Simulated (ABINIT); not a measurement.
# Beyond one shot: BP (P6_3mc), part 3 of 3

Wanted: G0W0 and self-consistent gaps of BP (P6_3mc), with the cost of the cycles.

ABINIT 10.8.3; LDA and many-body steps on it, plane waves. Known limits of the many-body steps: not at the basis limit; coarse k mesh.

So far. Step 11 (QSGW, cycle 3): Against the cycle before, the gap moves by +0.012 eV.

## Step 14: QSGW, cycle 4

This step: QSGW on LDA, plane waves, norm-conserving pseudopotentials.

The input, run.abi:

```
acell 3*1.0 Angstrom
rprim 
  3.188315636131 0.000000000018 0.000000000000
  -1.594157818081 2.761162336164 0.000000000000
  0.000000000000 0.000000000000 5.290073530000
ntypat 2
znucl 5 15
natom 4
typat 1 1 2 2
xred 
  0.666666666667 0.333333333333 0.500407340000
  0.333333333333 0.666666666667 0.000407340000
  0.666666666667 0.333333333333 0.874592660000
  0.333333333333 0.666666666667 0.374592660000
pp_dirpath "pseudos"
pseudos "B.upf, P.upf"
ecut 34
ngkpt 3 3 2
nshiftk 1
shiftk 0 0 0
kptopt 1
chksymbreak 0
istwfk *1
occopt 1
irdwfk 1
optdriver 4
nband 34
gwcalctyp 28
ecutsigx 34
symsigma 0
nkptgw 6
kptgw 
  0.0000000000 0.0000000000 0.0000000000
  0.3333333333 0.0000000000 0.0000000000
  0.3333333333 0.3333333333 0.0000000000
  0.0000000000 0.0000000000 0.5000000000
  0.3333333333 0.0000000000 0.5000000000
  0.3333333333 0.3333333333 0.5000000000
bdgw 
  1 14
  1 14
  1 14
  1 14
  1 14
  1 14
ecuteps 3.2
irdscr 1
ppmodel 1
irdqps 1
rhoqpmix 0.3
indata_prefix "in"
outdata_prefix "out"
tmpdata_prefix "tmp"
```

Started as:

```console
OMP_NUM_THREADS=1 mpirun -n 4 abinit run.abi > log
```

Numbers of over 12 decimals in the logs are rounded to 6 here.

Output:

```text
.Version 10.8.3 of ABINIT. v10.8.2 released Aug 2026.

 Symmetries : space group P6_3 m c (#186); Bravais hP (primitive hexag.)
[... echo of the input left out ...]
== DATASET  1 ==================================================================
-   mpi_nproc: 4, omp_nthreads: 1 (-1 if OMP is not activated)

--- !DatasetInfo
iteration_state: {dtset: 1, }
dimensions: {natom: 4, nkpt: 6, mband: 34, nsppol: 1, nspinor: 1, nspden: 1, mpw: 2994, }
cutoff_energies: {ecut:  34.0, pawecutdg:  -1.0, }
[...]
.  kptgw no:  4; Maximum DeltaE = (  -0.076  -0.017) for band index:  2
.  kptgw no:  5; Maximum DeltaE = (  -0.017   0.007) for band index:  1
.  kptgw no:  6; Maximum DeltaE = (   0.005  -0.006) for band index:  3

== END DATASET(S) ==============================================================
================================================================================

 -outvars: echo values of variables after computation  --------
           etotal      0.0000000000E+00
            nband          34
             nkpt           6
          spgroup         186
 [... the other variables as echoed above ...]

 Calculation completed.
```

It took 6.8 s on 4 MPI ranks of Arm Neoverse V2, shared host; peak memory 0.57 GiB.

Numbers from this step:

```yaml
quasiparticle_gap_on_the_mesh: 1.854 eV
gap_of_the_density_functional_on_the_mesh: 0.9249 eV
k_of_the_valence_top: 0, 0, 0
k_of_the_conduction_bottom: 0.3333, 0.3333, 0
least_direct_quasiparticle_gap_on_the_computed_points: 3.882 eV
```

Against the cycle before, the gap moves by +0.001 eV.

## Step 15: Screening, 3×3×2 mesh, 34 bands, screening to 87.1 eV

This step: RPA screening on LDA, plane waves, norm-conserving pseudopotentials.

The input, run.abi:

```
acell 3*1.0 Angstrom
rprim 
  3.188315636131 0.000000000018 0.000000000000
  -1.594157818081 2.761162336164 0.000000000000
  0.000000000000 0.000000000000 5.290073530000
ntypat 2
znucl 5 15
natom 4
typat 1 1 2 2
xred 
  0.666666666667 0.333333333333 0.500407340000
  0.333333333333 0.666666666667 0.000407340000
  0.666666666667 0.333333333333 0.874592660000
  0.333333333333 0.666666666667 0.374592660000
pp_dirpath "pseudos"
pseudos "B.upf, P.upf"
ecut 34
ngkpt 3 3 2
nshiftk 1
shiftk 0 0 0
kptopt 1
chksymbreak 0
istwfk *1
occopt 1
irdwfk 1
optdriver 3
nband 34
ecuteps 3.2
inclvkb 2
awtr 1
symchi 1
gwcalctyp 28
mbpt_sciss 1.231 eV
nqptdm 1
qptdm 
  0 0 0
indata_prefix "in"
outdata_prefix "out"
tmpdata_prefix "tmp"
```

Output:

```text
.Version 10.8.3 of ABINIT. v10.8.2 released Aug 2026.

 Symmetries : space group P6_3 m c (#186); Bravais hP (primitive hexag.)
[... echo of the input left out ...]
== DATASET  1 ==================================================================
-   mpi_nproc: 4, omp_nthreads: 1 (-1 if OMP is not activated)

--- !DatasetInfo
iteration_state: {dtset: 1, }
dimensions: {natom: 4, nkpt: 6, mband: 34, nsppol: 1, nspinor: 1, nspden: 1, mpw: 2994, }
cutoff_energies: {ecut:  34.0, pawecutdg:  -1.0, }
[...]
[... chi0 elements left out ...]
 For q-point:  0.000010 0.000020 0.000030
  dielectric constant =  10.8947
  dielectric constant without local fields =  11.8447

  Average fulfillment of the sum rule on Im[epsilon] for q-point    1 :     57.08  [%]
[... wings left out ...]
== END DATASET(S) ==============================================================
================================================================================

 -outvars: echo values of variables after computation  --------
           etotal      0.0000000000E+00
            nband          34
             nkpt           6
          spgroup         186
 [... the other variables as echoed above ...]

 Calculation completed.
```

Wall time 2.3 s (4 MPI ranks); peak memory 0.1 GiB.

This step gave:

```
ε∞ with local fields, on this mesh, along the program's q direction : 10.89
the same without local fields                                       : 11.84
plasma frequency                                                    : 21.77 eV
plane waves in the screening matrix                                 : 99
```

This screening uses the functional's bands under a rigid shift, the mean opening of the cycle before.

## Step 16: Screening, 3×3×2 mesh, 34 bands, screening to 87.1 eV

This step: RPA screening on LDA from quasiparticle energies and orbitals, plane waves, norm-conserving pseudopotentials.

run.abi, as its differences from that of step 15:

```diff
@@ -31,7 +31,11 @@
 symchi 1
+irdqps 1
 gwcalctyp 28
-mbpt_sciss 1.231 eV
-nqptdm 1
+nqptdm 5
 qptdm 
-  0 0 0
+  0.3333333333 0.0000000000 0.0000000000
+  0.3333333333 0.3333333333 0.0000000000
+  0.0000000000 0.0000000000 0.5000000000
+  0.3333333333 0.0000000000 0.5000000000
+  0.3333333333 0.3333333333 0.5000000000
 indata_prefix "in"
```

The input, mrgscr.stdin:

```
2
merged
q0_SCR
out_SCR
1
```

Started as:

```console
OMP_NUM_THREADS=1 mpirun -n 4 abinit run.abi > log; mrgscr < mrgscr.stdin
```

Output:

```text
.Version 10.8.3 of ABINIT. v10.8.2 released Aug 2026.

 Symmetries : space group P6_3 m c (#186); Bravais hP (primitive hexag.)
[... echo of the input left out ...]
== DATASET  1 ==================================================================
-   mpi_nproc: 4, omp_nthreads: 1 (-1 if OMP is not activated)

--- !DatasetInfo
iteration_state: {dtset: 1, }
dimensions: {natom: 4, nkpt: 6, mband: 34, nsppol: 1, nspinor: 1, nspden: 1, mpw: 2994, }
cutoff_energies: {ecut:  34.0, pawecutdg:  -1.0, }
[...]
q-point number  1        q = ( 0.333333, 0.000000, 0.000000) [r.l.u.]
--------------------------------------------------------------------------------
[... chi0 elements left out ...]
  Average fulfillment of the sum rule on Im[epsilon] for q-point    2 :     68.20  [%]

--------------------------------------------------------------------------------
  q-point number  2        q = ( 0.333333, 0.333333, 0.000000) [r.l.u.]
--------------------------------------------------------------------------------
[... chi0 elements left out ...]
  Average fulfillment of the sum rule on Im[epsilon] for q-point    3 :     61.84  [%]

 [... 3 further q-points ...]
```

Run time: 2.3 s. Hardware: 4 MPI ranks; peak memory 0.08 GiB; 8.7 s of CPU time.

Numbers from this step:

```
plasma frequency                    : 21.77 eV
plane waves in the screening matrix : 99
```

This screening reads the quasiparticle levels of the cycle before.

## Step 17: QSGW, cycle 5

This step: QSGW on LDA, plane waves, norm-conserving pseudopotentials.

run.abi, as its differences from that of step 16:

```diff
@@ -25,12 +25,10 @@
 irdwfk 1
-optdriver 3
+optdriver 4
 nband 34
-ecuteps 3.2
-inclvkb 2
-awtr 1
-symchi 1
-irdqps 1
 gwcalctyp 28
-nqptdm 5
-qptdm 
+ecutsigx 34
+symsigma 0
+nkptgw 6
+kptgw 
+  0.0000000000 0.0000000000 0.0000000000
   0.3333333333 0.0000000000 0.0000000000
@@ -40,2 +38,14 @@
   0.3333333333 0.3333333333 0.5000000000
+bdgw 
+  1 14
+  1 14
+  1 14
+  1 14
+  1 14
+  1 14
+ecuteps 3.2
+irdscr 1
+ppmodel 1
+irdqps 1
+rhoqpmix 0.3
 indata_prefix "in"
```

Started as:

```console
OMP_NUM_THREADS=1 mpirun -n 4 abinit run.abi > log
```

Output:

```text
.Version 10.8.3 of ABINIT. v10.8.2 released Aug 2026.

 Symmetries : space group P6_3 m c (#186); Bravais hP (primitive hexag.)
[... echo of the input left out ...]
== DATASET  1 ==================================================================
-   mpi_nproc: 4, omp_nthreads: 1 (-1 if OMP is not activated)

--- !DatasetInfo
iteration_state: {dtset: 1, }
dimensions: {natom: 4, nkpt: 6, mband: 34, nsppol: 1, nspinor: 1, nspden: 1, mpw: 2994, }
cutoff_energies: {ecut:  34.0, pawecutdg:  -1.0, }
[...]
.  kptgw no:  4; Maximum DeltaE = (   0.043  -0.013) for band index:  1
.  kptgw no:  5; Maximum DeltaE = (   0.008   0.002) for band index:  2
.  kptgw no:  6; Maximum DeltaE = (   0.006  -0.001) for band index:  1

== END DATASET(S) ==============================================================
================================================================================

 -outvars: echo values of variables after computation  --------
           etotal      0.0000000000E+00
            nband          34
             nkpt           6
          spgroup         186
 [... the other variables as echoed above ...]

 Calculation completed.
```

The job ended after 6.8 s (4 MPI ranks; peak memory 0.57 GiB; 27 s of CPU time).

This step gave:

```yaml
quasiparticle_gap_on_the_mesh: 1.851 eV
gap_of_the_density_functional_on_the_mesh: 0.9249 eV
k_of_the_valence_top: 0, 0, 0
k_of_the_conduction_bottom: 0.3333, 0.3333, 0
least_direct_quasiparticle_gap_on_the_computed_points: 3.882 eV
```

Against the cycle before, the gap moves by −0.003 eV.

## Step 18: The runs together

Times are wall times on 4 MPI ranks of Arm Neoverse V2, shared host, good to a factor of about two. A run's time includes the screening step that it read.

| run | mesh | bands | screening cutoff (eV) | DFT gap (eV) | gap on the mesh (eV) | direct (eV) | ε∞ used | time |
| --- | --- | --- | --- | --- | --- | --- | --- | --- |
| G0W0 | 3×3×2 | 34 | 87.1 | 0.925 | 1.584 | 3.553 | 12.95 | 5 s |
| QSGW, cycle 1 | 3×3×2 | 34 | 87.1 | 0.925 | 1.746 | 3.804 | 12.95 | 9.5 s |
| QSGW, cycle 2 | 3×3×2 | 34 | 87.1 | 0.925 | 1.841 | 3.859 | 11.00 | 12 s |
| QSGW, cycle 3 | 3×3×2 | 34 | 87.1 | 0.925 | 1.853 | 3.877 | 10.92 | 11 s |
| QSGW, cycle 4 | 3×3×2 | 34 | 87.1 | 0.925 | 1.854 | 3.882 | 10.90 | 11 s |
| QSGW, cycle 5 | 3×3×2 | 34 | 87.1 | 0.925 | 1.851 | 3.882 | 10.89 | 11 s |

## Step 19: Results

| Item | Value |
| --- | --- |
| G0W0 | 1.584 eV |
| QSGW, cycle 1 | 1.746 eV |
| QSGW, cycle 2 | 1.841 eV |
| QSGW, cycle 3 | 1.853 eV |
| QSGW, cycle 4 | 1.854 eV |
| QSGW, cycle 5 | 1.851 eV |
| known limits | not at the basis limit; coarse k mesh |

**Reading.** Only the bands that the input lists are updated; the others, empty or deep, keep the functional's energies or take a rigid shift. QSGW ends at 1.85 eV, +0.27 eV from G0W0, after 5 cycles that took 52 s beside the first screening; the last moved the gap by 0.003 eV. Bands and cutoff are finite, so the gap is not at the basis limit. The miss can reach some tenths of an eV and take either sign; the mesh is an error of its own. The 3×3×2 mesh is coarse for this cell, which bears on the long-range parts of exchange and screening. In the updated screening the q = 0 part is built from Kohn-Sham bands under a rigid shift, the other q from the quasiparticle levels.

[Paths, hosts, dates, memory and timing lines, banners, echoed tables and standing remarks are left out of the program output.]

[Logs are printed without paths, hosts, clocks, repeated set-up lines and the standing remarks that a program may print on its own settings, such as how far it seeks lower states.]

[Runs of the session that timed out or met a known fault of the program may be left out.]

[Hosts, paths, dates, database ids (printed as entryN), source tags and the programs' standing remarks are cut or masked in the printed files.]

[G0W0 gaps are taken among the corrected bands and points alone; a level outside them can change the order at an edge.]

[Where the unnamed code stands beside ABINIT at settings called matched, ABINIT's density can come from a denser mesh and the files from another edition; pairs whose starting gaps differed by over 0.03 eV were left out, so agreement reads better than it is.]
